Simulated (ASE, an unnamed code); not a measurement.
**A faulty run on rock-salt LaS, size series (64 atoms)**

Program: the unnamed code. The cell: 32 La and 32 S.

The input, input.yaml:

```yaml
crystal:
  lattice:
    - [11.708, 0.0, 0.0]
    - [0.0, 11.708, 0.0]
    - [0.0, 0.0, 11.708]
  atoms:
    - { symbol: La, position: [0.0016, 0.00195, 0.00187] }
    - { symbol: S, position: [0.24838, 0.00107, 0.0026] }
    - { symbol: La, position: [0.00317, 0.25142, 0.24992] }
    - { symbol: S, position: [0.25022, 0.24901, 0.25341] }
    - { symbol: La, position: [0.25382, 0.01032, 0.25082] }
    - { symbol: S, position: [0.00727, 0.9961, 0.25159] }
    - { symbol: La, position: [0.24815, 0.24694, 0.00705] }
    - { symbol: S, position: [0.00295, 0.25741, 0.00362] }
    - { symbol: La, position: [0.99978, 0.9971, 0.49886] }
    - { symbol: S, position: [0.24797, 0.99947, 0.49533] }
    - { symbol: La, position: [0.00057, 0.2513, 0.75525] }
    - { symbol: S, position: [0.24793, 0.25255, 0.75065] }
    - { symbol: La, position: [0.24539, 2.0e-05, 0.74758] }
    - { symbol: S, position: [0.99901, 0.00166, 0.74858] }
    - { symbol: La, position: [0.25135, 0.24927, 0.49611] }
    - { symbol: S, position: [0.99758, 0.25258, 0.5007] }
    - { symbol: La, position: [0.99737, 0.50328, 0.00011] }
    - { symbol: S, position: [0.24831, 0.50088, 0.00265] }
    [... 40 atom lines left out ...]
    - { symbol: La, position: [0.49798, 0.75401, 0.75342] }
    - { symbol: S, position: [0.75516, 0.74779, 0.74851] }
    - { symbol: La, position: [0.75252, 0.49657, 0.74855] }
    - { symbol: S, position: [0.50137, 0.49726, 0.74631] }
    - { symbol: La, position: [0.74904, 0.75348, 0.49891] }
    - { symbol: S, position: [0.49829, 0.74993, 0.50095] }
kpoints:
  mp_grid: { grid: [1, 1, 1] }
hamiltonian:
  xc: pbe
scf:
  occupations: { method: fermi_dirac, width: 0.025 }
  max_iter: 100
output:
  forces: true
basis:
  ecutwfc: "120 eV"
```

On the command line:

```bash
> dft run input.yaml --threads 4 --pin off --max-ram 8192MiB --backend cpu --events-out ev --progress --plain --runs-dir out
```

Numbers of over 12 decimals in the logs are rounded to 6 here.

What it wrote:

```text
Warning: basis.ecutwfc = 120 eV is below the records' recommended 420 eV, and the density's cutoff is lower with it unless basis.ecutrho_ratio is high enough to keep the records' density cutoff: compare with a run at a higher cutoff
Engine: dft, aarch64-unknown-linux-gnu
Pseudopotentials: kind: paw
Pseudopotential: La, paw, valence charge 11, recommended cutoff 420 eV (normal), La.paw
Pseudopotential: S, paw, valence charge 6, recommended cutoff 420 eV (normal), S.paw
Functional definition: PBE
  parameter kappa = 0.804
  parameter beta = 0.066725
  exchange = pbe_x(kappa = kappa, mu = beta*pi^2/3)
  correlation = pbe_c(beta = beta)
Crystal: 64 atoms, lattice volume = 1604.901 Å³
Basis set: ecut = 120 eV, 4801 PW (Γ), exchange–correlation on 90×90×90 points (8 copies of the dense FFT grid, shifted against one another)
Bands: 336, of which v1, the nominal top of the filled ones, is band 272 counted from 1 (271 counted from 0)
Symmetry: 1 space group operations
Space group: P1 (ITA 1), of the structure as read, at distance tolerance 1.2e-4 Å
k-points: 1
Non-local potential: La, projectors of the file, l = 0: 3, l = 1: 2, l = 2: 2, l = 3: 3
Non-local potential: S, projectors of the file, l = 0: 2, l = 1: 2, l = 2: 2
PAW form: soft (Blöchl's): semilocal exchange-correlation on the pseudo side does not see the compensation charge
PAW one-centre angular grid: La, 590 points (default); XC on 64 Gauss nodes
PAW one-centre angular grid: S, 110 points (default); XC on 64 Gauss nodes
Initial density: superposition of atomic densities (neutral atoms: chi_scale 0, normalization atom), corrected by the library's trained network
Initial wavefunctions: pseudopotential atomic-orbital guess
Functional: x = pbe(κ = 0.804, μ = 0.219515), c = pbe(β = 0.066725)
SCF iter   1: F=—  HF=-228801.583244 eV  |F-HF|=—  |Δ(HF+E_count)|=         —  Δρ=3.66e-2  dr2=8.40e0  ethr=1.77e-3  ⟨swp⟩=5.0  Hψ=1279  notcnv=0
preconditioner: auto → Kerker (q_TF=auto, 2.278 Å⁻¹)  [metal: Δε(μ)=0.027 eV  Ē_g=12.104 eV  σ=0.025 eV  W_gap=0.26  n_scr=340 (ndim 8)  ℏωp=20.3 eV  f_vac=0.000  D(μ)=115.45/eV (n_scr^D=1308)]
SCF iter   2: F=—  HF=-228802.174815 eV  |F-HF|=—  |Δ(HF+E_count)|=   5.92e-1  Δρ=2.00e-2  dr2=2.64e0  ethr=1.54e-3  ⟨swp⟩=2.0  Hψ=420  notcnv=0  defer=23
SCF iter   3: F=—  HF=-228802.327710 eV  |F-HF|=—  |Δ(HF+E_count)|=   1.53e-1  Δρ=1.09e-3  dr2=2.89e-2  ethr=4.85e-4  ⟨swp⟩=2.0  Hψ=594  notcnv=0  defer=23
SCF iter   4: F=—  HF=-228802.316680 eV  |F-HF|=—  |Δ(HF+E_count)|=   1.10e-2  Δρ=3.46e-4  dr2=2.91e-3  ethr=5.32e-6  ⟨swp⟩=2.0  Hψ=412  notcnv=0  defer=23
SCF iter   5: F=—  HF=-228802.316467 eV  |F-HF|=—  |Δ(HF+E_count)|=   2.13e-4  Δρ=7.70e-5  dr2=1.85e-4  ethr=5.35e-7  ⟨swp⟩=3.0  Hψ=611  notcnv=0  defer=23
SCF iter   6: F=—  HF=-228802.289373 eV  |F-HF|=—  |Δ(HF+E_count)|=   2.71e-2  Δρ=9.01e-5  dr2=1.12e-4  ethr=3.39e-8  ⟨swp⟩=2.0  Hψ=618  notcnv=0  defer=23
SCF iter   7: F=—  HF=-228802.289370 eV  |F-HF|=—  |Δ(HF+E_count)|=   3.75e-6  Δρ=4.46e-5  dr2=2.68e-5  ethr=2.05e-8  ⟨swp⟩=1.0  Hψ=313  notcnv=0  defer=23
SCF iter   8: F=-228802.289371 eV  HF=-228802.289371 eV  |F-HF|=1.92e-7  |Δ(HF+E_count)|=   1.26e-6  Δρ=5.61e-6  dr2=4.94e-7  ethr=1.84e-10  ⟨swp⟩=3.0  Hψ=1093  notcnv=0
SCF 1 converged in 8 iterations: F = -228802.289371 eV  dr2 = 4.94e-7
[...]
SCF converged after 8 iterations
Free energy (F): -228802.289371 eV
Harris-Foulkes:  -228802.289371 eV  (|F-HF|=1.92e-7)
Internal energy: -228802.018956 eV  (E = F + TS)
E sigma→0 (E₀):  -228802.154163 eV
Entropy (-TS):   -0.270414 eV (-4.225 meV/atom)
Fermi energy:    12.723326 eV
--- Per-component energies (eV) ---
  E_band       = -617.420130
  E_kinetic    = 9428.835931
  E_local      = -12050.123331  (includes V_loc(G=0)·N_el)
  E_nonlocal   = 4110.897273
  E_hartree    = 3865.750621
  E_xc         = -7593.591298
  E_vxc        = -7558.079231  (∫ρ·V_xc dr)
  E_paw        = -192590.822053  (= ΣΔE_a)
  E_vpaw       = -2280.431365  (= ΣTr[D̂ρ^β])
  E_aug_tail   = -0.020219  (compensation charges beyond the density's cutoff)
  E_ewald      = -33972.945880
  E_smearing   = -0.270414  (= −TS)
  E_closure    = 0.000000  (closes the sum)
  Σ components = -228802.289371   (vs F -228802.289371, Δ=0.00e0)
--- Forces (eV/Å), atoms counted from 1 ---
  atom   1  La    -0.25501263     0.50455694    -0.11965619
  atom   2  S     -0.08994746    -0.25035873    -0.38282552
  atom   3  La    -0.44331387    -0.31830646     0.14374775
  atom   4  S     -0.00707067     0.70540301    -0.25419970
  atom   5  La     0.28641968    -0.66217787    -0.24183107
  atom   6  S     -0.25962754     0.22223513    -0.11847547
  atom   7  La     0.47871694     0.26117663    -0.21249532
  atom   8  S      0.01881391    -0.26423956    -0.22611379
  atom   9  La    -0.23783447     0.08685749     0.13378856
  atom  10  S     -0.02411136    -0.12741814     0.41529953
  atom  11  La    -0.34980673    -0.23411545    -0.19210329
  atom  12  S      0.11777457    -0.07804880    -0.01743692
  atom  13  La     0.70135745    -0.10787360     0.06031493
  atom  14  S     -0.23642739    -0.11903161     0.28070896
[...]
atom  63  La     0.47310131    -0.29752363     0.17518349
  atom  64  S      0.19910423     0.11291800    -0.15479123
  max |Σ_I F_I| component: 4.73e-3 eV/Å
```

The job ended after 4.3 s (4 threads of Arm Neoverse V2, shared host; peak memory 0.63 GiB).

Reading the cycles: dr2 is the Hartree energy of the density residual (eV), the measure of convergence; HF is the Harris–Foulkes estimate of the energy, which meets the free energy F at convergence.

Against a sound run (Kohn-Sham DFT, PBE, PAW (set soft_2), plane waves):

- r.m.s. difference of force components: 120.7 meV/Å
- longest difference of force vectors: 378.9 meV/Å
- force difference over r.m.s. force: 50.2 %

What is at fault here, and what would mend it?

A cutoff far too low: basis.ecutwfc = "120 eV".

The fix is to take out basis.ecutwfc.

The run converged all the same, so the exit status doesn't show the fault.

[Logs are printed without paths, hosts, clocks, repeated set-up lines and the standing remarks that a program may print on its own settings, such as how far it seeks lower states.]

[Hosts, paths, dates, database ids (printed as entryN), source tags and the programs' standing remarks are cut or masked in the printed files.]
